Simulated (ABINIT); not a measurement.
**Ag (Silver): electron-phonon coupling**

Aim: phonons of metallic Ag (Silver) and how strongly they couple to the electrons.

Calculated with ABINIT 10.8.3; DFT LDA, scalar-relativistic, plane waves, PseudoDojo norm-conserving pseudopotentials.

This is a report of a sequence of runs, with most program output left out.

## 1. The structure

It takes space group Fm-3m (No. 225, cubic). The conventional cell has a = 4.085 Å, b = 4.085 Å, c = 4.085 Å, α = 90.00°, β = 90.00°, γ = 90.00°. Ag has 12 Ag at 2.89 Å nearest.

As a file:

```cif
data_structure
_symmetry_space_group_name_H-M 'Fm-3m'
_symmetry_Int_Tables_number 225
_cell_length_a 4.0855
_cell_length_b 4.0855
_cell_length_c 4.0855
_cell_angle_alpha 90.000
_cell_angle_beta 90.000
_cell_angle_gamma 90.000
_cell_volume 68.19
loop_
_atom_site_label
_atom_site_type_symbol
_atom_site_symmetry_multiplicity
_atom_site_Wyckoff_symbol
_atom_site_fract_x
_atom_site_fract_y
_atom_site_fract_z
_atom_site_occupancy
Ag1 Ag 4 a 0.00000 0.00000 0.00000 1
```

## 2. A probe with smearing

A first run with smearing and empty bands tells whether the crystal has a gap, which decides between fixed occupations and smearing later on.

probe.abi

```
# ground state
tolvrs 1.0d-08
prtden 1
prtwf 1

# basis, mesh and filling
ecut 39.0
ngkpt 8 8 8
nshiftk 1
shiftk 0.0 0.0 0.0
istwfk *1
occopt 7
tsmear 0.005
nband 16
nstep 100
diemac 9.0
prtebands 0
prtgsr 0

# cell and atoms
acell 5.459200992 5.459200992 5.459200992
rprim 
    0.0 0.7071067812 0.7071067812
    0.7071067812 0.0 0.7071067812
    0.7071067812 0.7071067812 0.0
ntypat 1
znucl 47
natom 1
typat 1
xred 
    0.0 0.0 0.0
pp_dirpath "./pseudo"
pseudos "Ag.upf"
```

Command:

```bash
OMP_NUM_THREADS=1 mpirun -n 16 abinit probe.abi > probe.log
```

Wall time 2.1 s (16 MPI ranks of Arm Neoverse V2, shared host); 31 s of CPU time.

Read from the output:

```
volume per atom   : 17.05 Å³
pressure          : -7.410 GPa
gap on the k-mesh : 0 eV
```

No gap opens on this mesh, so smearing is kept; the printed pressure holds the stress of the finite basis too.

## 3. Relaxation

The harmonic expansion needs vanishing forces, and a free crystal bears no stress, so cell and atoms are brought to rest. Stress is more sensitive to the basis than forces are: the last 3 Ha under the cutoff are smoothed with ecutsm, and the cutoff is raised above that of the later runs.

relax.abi

```
# relaxation
ionmov 2
optcell 2
dilatmx 1.08
ntime 40
tolmxf 1.0d-05
tolvrs 1.0d-14
prtwf 0
prtden 0
chksymtnons 0

# basis, mesh and filling
ecut 48.0
ecutsm 3.0
ngkpt 12 12 12
nshiftk 1
shiftk 0.0 0.0 0.0
istwfk *1
occopt 7
tsmear 0.01
nband 16
nstep 100
diemac 1000000.0
prtebands 0
prtgsr 0

# cell and atoms
acell 5.459200992 5.459200992 5.459200992
rprim 
    0.0 0.7071067812 0.7071067812
    0.7071067812 0.0 0.7071067812
    0.7071067812 0.7071067812 0.0
ntypat 1
znucl 47
natom 1
typat 1
xred 
    0.0 0.0 0.0
pp_dirpath "./pseudo"
pseudos "Ag.upf"
```

Command:

```bash
OMP_NUM_THREADS=1 mpirun -n 16 abinit relax.abi > relax.log
```

It took 28 s on 16 MPI ranks.

Relaxation path:

| step | energy less that of the first step (eV) | largest force (eV/Å) | volume (Å³) |
| --- | --- | --- | --- |
| 1 | 0.0000 | 0.0000 | 17.05 |
| 2 | -0.0140 | 0.0000 | 16.68 |
| 3 | -0.0242 | 0.0000 | 15.94 |
| 4 | -0.0245 | 0.0000 | 16.03 |
| 5 | -0.0245 | 0.0000 | 16.03 |

```csv
"conventional cell, symmetrised",before,after,change
a (Å),4.085,4.002,-2.0 %
b (Å),4.085,4.002,-2.0 %
c (Å),4.085,4.002,-2.0 %
volume (Å³/atom),17.05,16.03,-6.0 %
```

Final coordinates:

```xyz
1
Lattice="0.0000 2.0011 2.0011 2.0011 0.0000 2.0011 2.0011 2.0011 0.0000" Properties=species:S:1:pos:R:3 pbc="T T T"
Ag    0.0000    0.0000    0.0000
```

Read from the output:

```
volume per atom : 16.03 Å³
pressure        : -6.89e-4 GPa
```

The volume changes by -6.0 % in this run and stands -6.0 % from the first cell.

## 4. Ground state

First-order wavefunctions inherit every error of the ground state, hence the very tight tolvrs. Smearing stays on, as the first look found no gap above 0.3 eV.

gs.abi

```
# ground state
tolvrs 1.0d-16
prtden 1
prtwf 1

# basis, mesh and filling
ecut 39.0
ngkpt 12 12 12
nshiftk 1
shiftk 0.0 0.0 0.0
istwfk *1
occopt 7
tsmear 0.01
nband 16
nstep 100
diemac 1000000.0
prtebands 0
prtgsr 0

# cell and atoms
acell 5.34797542 5.34797542 5.34797542
rprim 
    0.0 0.7071067812 0.7071067812
    0.7071067812 0.0 0.7071067812
    0.7071067812 0.7071067812 0.0
ntypat 1
znucl 47
natom 1
typat 1
xred 
    0.0 0.0 0.0
pp_dirpath "./pseudo"
pseudos "Ag.upf"
```

Command:

```bash
OMP_NUM_THREADS=1 mpirun -n 16 abinit gs.abi > gs.log
```

It took 3.4 s on 16 MPI ranks.

Read from the output:

| Quantity | Value |
| --- | --- |
| pressure | -0.7389 GPa |

The cell stands at -0.74 GPa: the relaxation ran with a smoothed and higher cutoff, and the difference is a stress of the finite basis.

## 5. Linear response at Γ

At q = 0 one unit cell holds all displacements. The response is solved for single atoms along the cell's directions, and symmetry skips those that follow from others. The crystal is treated as a metal, which screens a static field, so no field response is asked.

dfpt_gamma.abi

```

# common to the responses
getwfk_filepath "gso_WFK"
kptopt 2
nqpt 1
qpt 0.0 0.0 0.0
asr 0
chneut 0

# displacements
rfphon 1
rfatpol 1 1
rfdir 1 1 1
tolvrs 1.0d-10
prtwf 0
prtpot 1

# basis, mesh and filling
ecut 39.0
ngkpt 12 12 12
nshiftk 1
shiftk 0.0 0.0 0.0
istwfk *1
occopt 7
tsmear 0.01
nband 16
nstep 100
diemac 1000000.0
prtebands 0
prtgsr 0

# cell and atoms
acell 5.34797542 5.34797542 5.34797542
rprim 
    0.0 0.7071067812 0.7071067812
    0.7071067812 0.0 0.7071067812
    0.7071067812 0.7071067812 0.0
ntypat 1
znucl 47
natom 1
typat 1
xred 
    0.0 0.0 0.0
pp_dirpath "./pseudo"
pseudos "Ag.upf"
```

Command:

```bash
OMP_NUM_THREADS=1 mpirun -n 16 abinit dfpt_gamma.abi > dfpt_gamma.log
```

It took 7.7 s on 16 MPI ranks.

With one atom there are acoustic modes alone, which should vanish; they come out at 3.19 cm⁻¹ in size, the error that the sum rule removes later.

## 6. Linear response on the mesh

Linear response treats each wavevector of the 4×4×4 mesh in the unit cell; the first-order potentials are kept for the electron-phonon matrix elements.

dfpt_q.abi

```
ndtset 7

# wavevectors
qpt1 0.25 0.0 0.0
qpt2 0.5 0.0 0.0
qpt3 0.25 0.25 0.0
qpt4 0.5 0.25 0.0
qpt5 -0.25 0.25 0.0
qpt6 0.5 0.5 0.0
qpt7 -0.25 0.5 0.25

# displacements
getwfk_filepath "gso_WFK"
getwfq_filepath "gso_WFK"
kptopt 3
nqpt 1
rfphon 1
rfatpol 1 1
rfdir 1 1 1
tolvrs 1.0d-10
prtwf 0
prtpot 1

# basis, mesh and filling
ecut 39.0
ngkpt 12 12 12
nshiftk 1
shiftk 0.0 0.0 0.0
istwfk *1
occopt 7
tsmear 0.01
nband 16
nstep 100
diemac 1000000.0
prtebands 0
prtgsr 0

# cell and atoms
acell 5.34797542 5.34797542 5.34797542
rprim 
    0.0 0.7071067812 0.7071067812
    0.7071067812 0.0 0.7071067812
    0.7071067812 0.7071067812 0.0
ntypat 1
znucl 47
natom 1
typat 1
xred 
    0.0 0.0 0.0
pp_dirpath "./pseudo"
pseudos "Ag.upf"
```

Command:

```bash
OMP_NUM_THREADS=1 mpirun -n 16 abinit dfpt_q.abi > dfpt_q.log
```

The job ended after 8 min (16 MPI ranks; 2.1 h of CPU time).

Read from the output:

| Property | Result |
| --- | --- |
| lowest mode on the q mesh (acoustic ones at the zone centre apart) | 56.04 cm⁻¹ |

Frequencies (cm⁻¹) before the sum rule at the irreducible wavevectors but Γ, which is solved apart; negative means imaginary. Frequencies by wavevector:

```csv
q (fractions),star,mode 1,mode 2,mode 3
0.25 0 0,8,56.04,56.04,136.7
0.5 0 0,4,82.42,82.42,190.4
0.25 0.25 0,6,85.99,85.99,138.6
0.5 0.25 0,24,102.2,121.8,174
-0.25 0.25 0,12,80.78,124.1,162.9
0.5 0.5 0,3,122.4,122.4,186.7
-0.25 0.5 0.25,6,119.4,155,155
```

## 7. Interpolated phonon bands

anaddb transforms the dynamical matrices to force constants and back along the path; points of the mesh come back as solved, but for the sum rule and, in polar crystals, the LO-TO term at Γ; the rest is interpolation.

anaddb.abi

```
ddb_filepath "all_DDB"
output_file "anaddb.abo"
outdata_prefix "anaddb"
ifcflag 1
ngqpt 4 4 4
nqshft 1
q1shft 0.0 0.0 0.0
asr 1
chneut 0
dipdip 0
dipquad 0
quadquad 0
enunit 0
eivec 0
nph1l 62
qph1l 
    0.0 0.0 0.0 1.0
    0.05 0.0 0.05 1.0
    0.1 0.0 0.1 1.0
    0.15 0.0 0.15 1.0
    0.2 0.0 0.2 1.0
    0.25 0.0 0.25 1.0
    0.3 0.0 0.3 1.0
    0.35 0.0 0.35 1.0
    0.4 0.0 0.4 1.0
    0.45 0.0 0.45 1.0
    0.5 0.0 0.5 1.0
    0.5125 0.025 0.5125 1.0
    0.525 0.05 0.525 1.0
    0.5375 0.075 0.5375 1.0
    0.55 0.1 0.55 1.0
    0.5625 0.125 0.5625 1.0
    0.575 0.15 0.575 1.0
    0.5875 0.175 0.5875 1.0
    0.6 0.2 0.6 1.0
    0.6125 0.225 0.6125 1.0
    0.625 0.25 0.625 1.0
    0.375 0.375 0.75 1.0
    0.3375 0.3375 0.675 1.0
    0.3 0.3 0.6 1.0
    0.2625 0.2625 0.525 1.0
    0.225 0.225 0.45 1.0
    0.1875 0.1875 0.375 1.0
    0.15 0.15 0.3 1.0
    0.1125 0.1125 0.225 1.0
    0.075 0.075 0.15 1.0
    0.0375 0.0375 0.075 1.0
    0.0 0.0 0.0 1.0
    0.05 0.05 0.05 1.0
    0.1 0.1 0.1 1.0
    0.15 0.15 0.15 1.0
    0.2 0.2 0.2 1.0
    0.25 0.25 0.25 1.0
    0.3 0.3 0.3 1.0
    0.35 0.35 0.35 1.0
    0.4 0.4 0.4 1.0
    0.45 0.45 0.45 1.0
    0.5 0.5 0.5 1.0
    0.5 0.475 0.525 1.0
    0.5 0.45 0.55 1.0
    0.5 0.425 0.575 1.0
    0.5 0.4 0.6 1.0
    0.5 0.375 0.625 1.0
    0.5 0.35 0.65 1.0
    0.5 0.325 0.675 1.0
    0.5 0.3 0.7 1.0
    0.5 0.275 0.725 1.0
    0.5 0.25 0.75 1.0
    0.5 0.225 0.725 1.0
    0.5 0.2 0.7 1.0
    0.5 0.175 0.675 1.0
    0.5 0.15 0.65 1.0
    0.5 0.125 0.625 1.0
    0.5 0.1 0.6 1.0
    0.5 0.075 0.575 1.0
    0.5 0.05 0.55 1.0
    0.5 0.025 0.525 1.0
    0.5 0.0 0.5 1.0
```

mrgddb.in

```
all_DDB
merged
8
dfpt_gammao_DDB
dfpt_qo_DS1_DDB
dfpt_qo_DS2_DDB
dfpt_qo_DS3_DDB
dfpt_qo_DS4_DDB
dfpt_qo_DS5_DDB
dfpt_qo_DS6_DDB
dfpt_qo_DS7_DDB
```

Command:

```bash
mrgddb < mrgddb.in > mrgddb.log
OMP_NUM_THREADS=1 anaddb anaddb.abi > anaddb.log
```

Run time: 0.54 s. Hardware: 1 thread.

Read from the output:

```yaml
lowest_frequency_on_the_path: 0 cm⁻¹
```

Anaddb. The phonon branches at the labelled points (cm⁻¹):

```csv
point,branch 1,branch 2,branch 3
Γ,0,0,0
halfway,86,86,139
X,122,122,187
halfway,119,129,182
U,110,145,169
jump to K,110,145,169
halfway,62,96,147
Γ,0,0,0
halfway,56,56,137
L,82,82,190
halfway,97,123,176
W,119,155,155
halfway,121,132,178
X,122,122,187
```

All branches are real along the path.

## 8. Density of states

Sums over the zone need many more wavevectors than were solved, so the interpolation is sampled on a dense mesh.

anaddb.abi

```
ddb_filepath "all_DDB"
output_file "anaddb.abo"
outdata_prefix "anaddb"
ifcflag 1
ngqpt 4 4 4
nqshft 1
q1shft 0.0 0.0 0.0
asr 1
chneut 0
dipdip 0
dipquad 0
quadquad 0
prtdos 2
ng2qpt 19 19 19
dosdeltae 4.5563e-06
ntemper 11
temperinc 100.0
tempermin 0.0
```

Command:

```bash
OMP_NUM_THREADS=1 anaddb anaddb.abi > anaddb.log
```

Run time: 0.64 s. Hardware: 1 thread.

This step gave:

| Item | Value |
| --- | --- |
| share of modes beyond 3i cm⁻¹ on the dense interpolated mesh | 0 |
| zero-point energy per atom | 22.49 meV |
| heat capacity at 300 K | 24.19 J/(mol atoms K) |
| vibrational entropy at 300 K | 40.36 J/(mol atoms K) |

Tetrahedra. Phonon density of states against wavenumber; read off at these points:

```csv
wavenumber (cm⁻¹),phonon density of states (1/cm⁻¹/cell)
0.0,0
10.0,8.0e-5
20.0,6.8e-4
30.0,0.00171
40.0,0.00327
50.0,0.0051
60.0,0.0079
70.0,0.0123
80.0,0.0209
90.0,0.0301
100.0,0.0313
110.0,0.0321
116.0,0.0328
120.0,0.0253
130.0,0.0188
140.0,0.0167
150.0,0.0109
160.0,0.0157
170.0,0.0424
172.0,0.0458
180.0,0.0185
190.0,0
```

Harmonic thermodynamic functions per atom, summed over the density of states scaled to three modes an atom; melting is ignored. Thermodynamic functions:

| T (K) | F_vib (meV/atom) | S (J/mol-atom/K) | C_V (J/mol-atom/K) |
| --- | --- | --- | --- |
| 0 | 22.49 | 0 | 0 |
| 50 | 21.72 | 5.114 | 10.6 |
| 100 | 16.27 | 15.7 | 19.3 |
| 200 | -8.44 | 30.71 | 23.31 |
| 300 | -45.58 | 40.36 | 24.19 |
| 400 | -91.21 | 47.37 | 24.52 |
| 500 | -143.3 | 52.86 | 24.67 |
| 600 | -200.4 | 57.37 | 24.75 |
| 700 | -261.9 | 61.19 | 24.8 |
| 800 | -327.1 | 64.5 | 24.84 |
| 900 | -395.5 | 67.43 | 24.86 |
| 1000 | -466.8 | 70.05 | 24.87 |

At 300 K the heat capacity has reached 97 % of the Dulong-Petit value.

## 9. Levels on a dense mesh

The coupling is a sum over pairs of states at the Fermi level and needs a much denser mesh than the density does.

nscf.abi

```
# bands on a dense mesh
iscf -2
getden_filepath "gso_DEN"
tolwfr 1.0d-16
nbdbuf 2
prtwf 1

# basis, mesh and filling
ecut 39.0
ngkpt 24 24 24
nshiftk 1
shiftk 0.0 0.0 0.0
istwfk *1
occopt 7
tsmear 0.01
nband 16
nstep 100
diemac 1000000.0
prtebands 0
prtgsr 0

# cell and atoms
acell 5.34797542 5.34797542 5.34797542
rprim 
    0.0 0.7071067812 0.7071067812
    0.7071067812 0.0 0.7071067812
    0.7071067812 0.7071067812 0.0
ntypat 1
znucl 47
natom 1
typat 1
xred 
    0.0 0.0 0.0
pp_dirpath "./pseudo"
pseudos "Ag.upf"
```

Command:

```bash
OMP_NUM_THREADS=1 mpirun -n 16 abinit nscf.abi > nscf.log
```

It took 7.6 s on 16 MPI ranks.

## 10. Coupling on the Fermi surface

The double-delta sum over the Fermi surface is done by tetrahedra, which need no width.

eph.abi

```
# electron-phonon driver
optdriver 7
eph_task 1
getwfk_filepath "nscfo_WFK"
getddb_filepath "all_DDB"
getdvdb_filepath "all_DVDB"
ddb_ngqpt 4 4 4
eph_intmeth 2
eph_fsewin 0.15
symdynmat 0
dipdip 0
dipquad 0
quadquad 0
ph_ngqpt 12 12 12
ph_nqshift 1
ph_qshift 0.0 0.0 0.0
ph_intmeth 1
ph_smear 3.0 meV
ph_ndivsm 8
ph_nqpath 3
ph_qpath 
    0.0 0.0 0.0
    0.5 0.0 0.5
    0.625 0.25 0.625
prtphdos 0

# basis, mesh and filling
ecut 39.0
ngkpt 24 24 24
nshiftk 1
shiftk 0.0 0.0 0.0
istwfk *1
occopt 7
tsmear 0.01
nband 16
nstep 100
diemac 1000000.0
prtebands 0
prtgsr 0

# cell and atoms
acell 5.34797542 5.34797542 5.34797542
rprim 
    0.0 0.7071067812 0.7071067812
    0.7071067812 0.0 0.7071067812
    0.7071067812 0.7071067812 0.0
ntypat 1
znucl 47
natom 1
typat 1
xred 
    0.0 0.0 0.0
pp_dirpath "./pseudo"
pseudos "Ag.upf"
```

Command:

```bash
mrgdv merge all_DVDB dfpt_gammao_POT1 dfpt_qo_DS1_POT1 dfpt_qo_DS1_POT2 dfpt_qo_DS2_POT1 dfpt_qo_DS2_POT2 dfpt_qo_DS3_POT1 dfpt_qo_DS4_POT1 dfpt_qo_DS4_POT2 dfpt_qo_DS4_POT3 dfpt_qo_DS5_POT1 dfpt_qo_DS5_POT3 dfpt_qo_DS6_POT1 dfpt_qo_DS7_POT1 dfpt_qo_DS7_POT2
OMP_NUM_THREADS=1 mpirun -n 16 abinit eph.abi > eph.log
```

Run time: 14 s. Hardware: 16 MPI ranks.

This step gave:

```yaml
electron_phonon_coupling_constant: 0.166
density_of_states_at_the_fermi_level: 0.2578 states/eV/cell
logarithmic_mean_frequency_weighted_by_the_coupling: 171 K
```

Couplings of single modes at the solved wavevectors; frequencies and widths converted from Hartree. Mode couplings:

```
 q (fractions)  mode  frequency (cm⁻¹)   lambda  linewidth (GHz)
      0.25 0 0     1              56.1   0.0607             0.58
      0.25 0 0     2              56.1   0.0607             0.58
      0.25 0 0     3             136.7   0.0286             1.61
       0.5 0 0     1              82.5   0.0284             0.58
       0.5 0 0     2              82.5   0.0284             0.58
       0.5 0 0     3             190.5    0.025             2.73
   0.25 0.25 0     1              86.1    0.032             0.71
   0.25 0.25 0     2              86.1    0.032             0.71
   0.25 0.25 0     3             138.7    0.624            36.11
    0.5 0.25 0     1             102.3   0.0644             2.03
    0.5 0.25 0     2             121.9   0.0463             2.07
    0.5 0.25 0     3               174   0.0198              1.8
  -0.25 0.25 0     1              80.8  1.00e-4                0
  -0.25 0.25 0     2             124.2   0.0319             1.48
  -0.25 0.25 0     3             162.9   0.0365             2.92
     0.5 0.5 0     1             122.4   0.0099             0.45
     0.5 0.5 0     2             122.4   0.0099             0.45
     0.5 0.5 0     3             186.7    0.022             2.31
-0.25 0.5 0.25     1             119.4   0.0793              3.4
-0.25 0.5 0.25     2             155.1   0.0346             2.51
-0.25 0.5 0.25     3             155.1   0.0346             2.51
```

ω_log is not in the output file: it is worked out here from the mode couplings with the weights of the stars. The run also writes an interpolated α²F; it is smeared by 3 meV, which distorts soft spectra, and is not used here.

λ sums to 0.17 on the q mesh, where the acoustic modes at Γ count as zero; the strongest single coupling, 0.62, is that of mode 3 at q = (0.25 0.25 0) (the Gaussian sums give totals of 0.075 and 0.12), a spike that the Gaussian sums don't show.

[end of part 1 of 2]

[Host names and launcher messages were left out of these logs when they were recorded.]

[Logs are printed without paths, hosts, clocks, repeated set-up lines and the standing remarks that a program may print on its own settings, such as how far it seeks lower states.]

[Hosts, paths, dates, database ids (printed as entryN), source tags and the programs' standing remarks are cut or masked in the printed files.]
